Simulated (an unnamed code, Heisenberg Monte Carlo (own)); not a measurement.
**From J_ij to an ordering temperature, by hand: CrTe**

Given the computed couplings of CrTe, work out by hand what they imply, and check the program's own numbers.

Main program and level: unnamed code; PBEsol with U = 3.5 eV on Cr d; plane-wave spin-polarised DFT, collinear, PAW, exchange couplings from one run's states; PAW set soft_1.

The experiments to compare with:

For CrTe, NiAs-type hexagonal (bulk CrTe grown from CrCl3 and Te), “Strong intrinsic room-temperature ferromagnetism in freestanding non-van der Waals ultrathin 2D crystals” (2021, pmc:8478980) gives, by vibrating sample magnetometry: ordering temperature (Curie temperature, bulk) about 343 K.

In doubt: couplings from runs with rigid moments are approximate, which bears on exchange couplings and what follows from them.

### 1. The structure

Symmetry: P6_3/mmc, No. 194, hexagonal system. Conventional cell: a = 3.981 Å, b = 3.981 Å, c = 6.211 Å, α = 90.00°, β = 90.00°, γ = 120.00°. Cr has 6 Te at 2.77 Å and 2 Cr at 3.11 Å nearest. Nearest to Te lie 6 Cr at 2.77 Å. Farther neighbours and most contacts between anions are not listed.

Structure file:

```cif
data_structure
_symmetry_space_group_name_H-M 'P 1'
_symmetry_Int_Tables_number 1
_cell_length_a 3.9810
_cell_length_b 3.9810
_cell_length_c 6.2110
_cell_angle_alpha 90.000
_cell_angle_beta 90.000
_cell_angle_gamma 120.000
_cell_volume 85.25
loop_
_atom_site_label
_atom_site_type_symbol
_atom_site_fract_x
_atom_site_fract_y
_atom_site_fract_z
_atom_site_occupancy
Cr1 Cr 0.00000 0.00000 0.00000 1
Cr2 Cr 0.00000 0.00000 0.50000 1
Te3 Te 0.33333 0.66667 0.25000 1
Te4 Te 0.66667 0.33333 0.75000 1
```

### 2. What the run gave

File input.yaml:

```yaml
crystal:
  lattice:
    - [3.981, 0.0, 0.0]
    - [-1.9905, 3.4476471325, 0.0]
    - [0.0, 0.0, 6.211]
  atoms:
    - { symbol: Cr, position: [0.0, 0.0, 0.0], spin: 3.9 }
    - { symbol: Cr, position: [0.0, 0.0, 0.5], spin: 3.9 }
    - { symbol: Te, position: [0.3333333333, 0.6666666667, 0.25] }
    - { symbol: Te, position: [0.6666666667, 0.3333333333, 0.75] }
magnetization:
  spin_polarized: true
kpoints:
  mp_grid: { grid: [8, 8, 6] }
  band_path:
    path:
      - [0.0, 0.0, 0.0]
      - [0.5, 0.0, 0.0]
      - [0.3333333333, 0.3333333333, 0.0]
      - [0.0, 0.0, 0.0]
      - [0.0, 0.0, 0.5]
      - [0.5, 0.0, 0.5]
      - [0.3333333333, 0.3333333333, 0.5]
    npoints: 11
hamiltonian:
  xc: pbesol
  hubbard:
    sites: [{ species: Cr, l: d, u_eff: 3.5, starting_ns: occupation_matrices }]
    projectors: ortho-atomic
  pseudopotentials: { kind: paw, paw: { folder: soft_1 }, xc_functional: pbe }
scf:
  occupations: { method: fermi_dirac, width: 0.05 }
  lower_state_search: "off"
output:
  write_bands: true
  eigenstates:
    nscf_kmesh: { grid: [8, 8, 6] }
    top_band: c60
    exchange_couplings: { magnetic: [{ species: Cr }] }
checkpoint:
  read: ground.run
```

The run is started by

```bash
$ dft run input.yaml --threads 4 --pin off --max-ram 8192MiB --backend cpu --events-out ev --progress --plain --runs-dir out
```

Numbers of over 12 decimals in the logs are rounded to 6 here.

What it wrote:

```text
[...]
k-point 1 ↑: bands = [... 26 lower, 9.6905, 9.6905, 10.5006, 10.5006, 11.5604, 12.2955, 12.5779, 12.5779, ... 7 higher]
  k-point 2 ↑: bands = [... 26 lower, 9.6396, 9.6396, 10.1398, 10.1398, 11.1722, 11.3398, 13.2553, 13.2553, ... 7 higher]
  k-point 39 ↓: bands = [... 26 lower, 15.5422, 15.5422, 16.2597, 16.2597, 16.7478, 16.7478, 17.0269, 17.0269, ... 7 higher]
Occupation matrices written to <dir>
[key lines of the parts left out:]
SCF converged after 10 iterations
Magnetization: 8.0000 μB (34.0000 up, 26.0000 down)
Free energy (F): -20498.404612 eV
Fermi energy:    13.000907 eV
```

Elapsed: 71 s, on 4 threads of AMD EPYC 9R45, shared host; peak memory 1.8 GiB.

This run about the ferromagnetic state, at constrained moments, gave the couplings below. The convention is E = −Σ J_ij e_i·e_j over ordered pairs of unit vectors, so every pair counts twice and J > 0 favours parallel moments. The Cr atoms that carry the moments see the same couplings, so one of them stands for all; s is +1 for neighbours whose moment is parallel in this state and −1 for opposed ones.

```
distance (Å)  neighbours z   s  J (meV)
        3.11             2  +1    -13.1
        3.98             6  +1     3.03
        5.05            12  +1     5.92
        6.21             2  +1     1.17
        6.90             6  +1   0.0964
        7.38            12  +1    0.904
        7.56            12  +1    0.512
        7.96             6  +1    0.256
        8.55            12  +1    0.254
        9.28             6  +1    0.113
        9.28             6  +1     1.65
        9.32             2  +1    0.234
       10.10            12  +1    0.191
```

Shells beyond 10.10 Å are left out: from this cut on the running sum stays, over the next shells, within 2.5 % of the sum out to 11.6 Å, so closeness to the program's value is partly built in; the exercise shows the formula.

### 3. The molecular field

In mean field each spin sees h = 2 J₀ m along its own direction, with J₀ = Σ z s J (the 2 comes from counting each pair twice). For classical unit spins m = coth x − 1/x with x = h/k_BT, which is x/3 for small x, so order sets in at k_BT = 2 J₀/3.

| distance (Å) | z × s × J | term (meV) | running J₀ (meV) | 2 J₀/3k_B (K) |
| --- | --- | --- | --- | --- |
| 3.11 | 2 × (+1) × (-13.1) | -26.2 | -26.2 | -203 |
| 3.98 | 6 × (+1) × (3.03) | 18.2 | -8.02 | -62.0 |
| 5.05 | 12 × (+1) × (5.92) | 71.0 | 63.0 | 488 |
| 6.21 | 2 × (+1) × (1.17) | 2.34 | 65.4 | 506 |
| 6.90 | 6 × (+1) × (0.0964) | 0.578 | 65.9 | 510 |
| 7.38 | 12 × (+1) × (0.904) | 10.8 | 76.8 | 594 |
| 7.56 | 12 × (+1) × (0.512) | 6.14 | 82.9 | 642 |
| 7.96 | 6 × (+1) × (0.256) | 1.54 | 84.5 | 653 |
| 8.55 | 12 × (+1) × (0.254) | 3.05 | 87.5 | 677 |
| 9.28 | 6 × (+1) × (0.113) | 0.678 | 88.2 | 682 |
| 9.28 | 6 × (+1) × (1.65) | 9.90 | 98.1 | 759 |
| 9.32 | 2 × (+1) × (0.234) | 0.468 | 98.6 | 763 |
| 10.10 | 12 × (+1) × (0.191) | 2.29 | 101 | 780 |

With k_B = 0.08617 meV/K: T = 2 × 100.9 / (3 × 0.08617) = 780 K. The program, summing all shells, gives 787 K.

### 4. A check against total energies

The energy of a collinear order is −Σ z s J a spin, with the signs s of that order. Summed by program over every pair out to 11.6 Å, against the free energies of self-consistent runs at a smearing of 0.05 eV (meV a magnetic atom, above «ferro ++»; q in fractions of the reciprocal vectors of the smallest cell):

| typed order | from the couplings | self-consistent | largest moment (μB) |
| --- | --- | --- | --- |
| antiferro q=(0,0,1/2) +−+− | 109 | 137 | 3.84 |
| antiferro q=(0,1/2,1/2) +−+− | 105 | 150 | 3.81 |
| antiferro q=(0,1/2,0) +−+− | 159 | 204 | 3.80 |
| antiferro +− | 113 | 280 | 3.81 |

### 5. Summary of results

| Quantity | Value |
| --- | --- |
| J₀ from the table | 101 meV |
| mean-field temperature by hand | 780 K |
| mean-field temperature of the program | 787 K |

What this shows: The table gives J₀ = 101 meV and a mean-field temperature of 780 K, 0.89 % from the program's value. Summed by distance, the neighbours at 5.05 Å support the order most, with 71.0 meV. The negative terms, 1 of 13, work against the order and lower J₀ by 26.2 meV together. The couplings miss the energies of the other orders by up to 60 %; leaving out the last 1 Å of pairs moves the sums by up to 3.16 meV. Fluctuations lower the estimate: 691 K by Tyablikov, 618 K by Monte Carlo (own code), smoothed heat-capacity peak and 695 K by its susceptibility peak, against 787 K in mean field. Possible causes of the miss against experiment: the U used is a customary value (see the range over U).

Caveats: The temperatures are classical; quantum spins would order higher and widen every miss. On simple test lattices, Monte Carlo cells of this size put the heat-capacity peak about 5 % under the transition. In sibling runs with other settings (the kind of rotation, the Hubbard U and strain; 1 of 12 at rigid moments) the mean-field temperature, where this order stays the lowest by its couplings, runs from 603 to 978 K; it is not, or not firmly, in 3 (U = 1.75 eV on Cr d, isotropic strain -4 % and U = 0). This exercise is set only for crystals whose listed pairs give the program's mean-field value within 4 %, so that agreement is no test of the method. Temperatures are for classical spins of fixed length. The cell is a database entry; whether it is the phase that this substance takes at low temperature was not checked, so the results belong to this structure alone. The program's own search for lower states was off in the run that this rests on. This state has no gap, for one spin at least. Whether the real crystal is a metal was not checked: correlation or a distortion that this level or cell lacks can open a gap in such compounds, and a U can create order in a metal.

Computed beside measured:

```
                quantity  measured  mean field, by hand       Tyablikov  Monte Carlo (own code), smoothed heat-capacity peak  its susceptibility peak
ordering temperature (K)       343       780 (+127.5 %)  691 (+101.5 %)                                        618 (+80.2 %)           695 (+102.6 %)
```

Measured values from pmc:8478980 (2021).

How well it matches: For the ordering temperature, of the levels listed nearest comes Monte Carlo (own code), smoothed heat-capacity peak (+80.2 %) and farthest mean field, by hand (+127.5 %). No cell relaxation is part of this session.

[Logs and program files are shortened in this print: banners, set-up blocks, solver, clock and traceback lines can be left out without a mark of their own.]

[Logs are printed without paths, hosts, clocks, repeated set-up lines and the standing remarks that a program may print on its own settings, such as how far it seeks lower states.]

[Hosts, paths, dates, database ids (printed as entryN), source tags and the programs' standing remarks are cut or masked in the printed files.]

[Where a cell is said to come from a database of computed structures, the database is the Materials Project.]
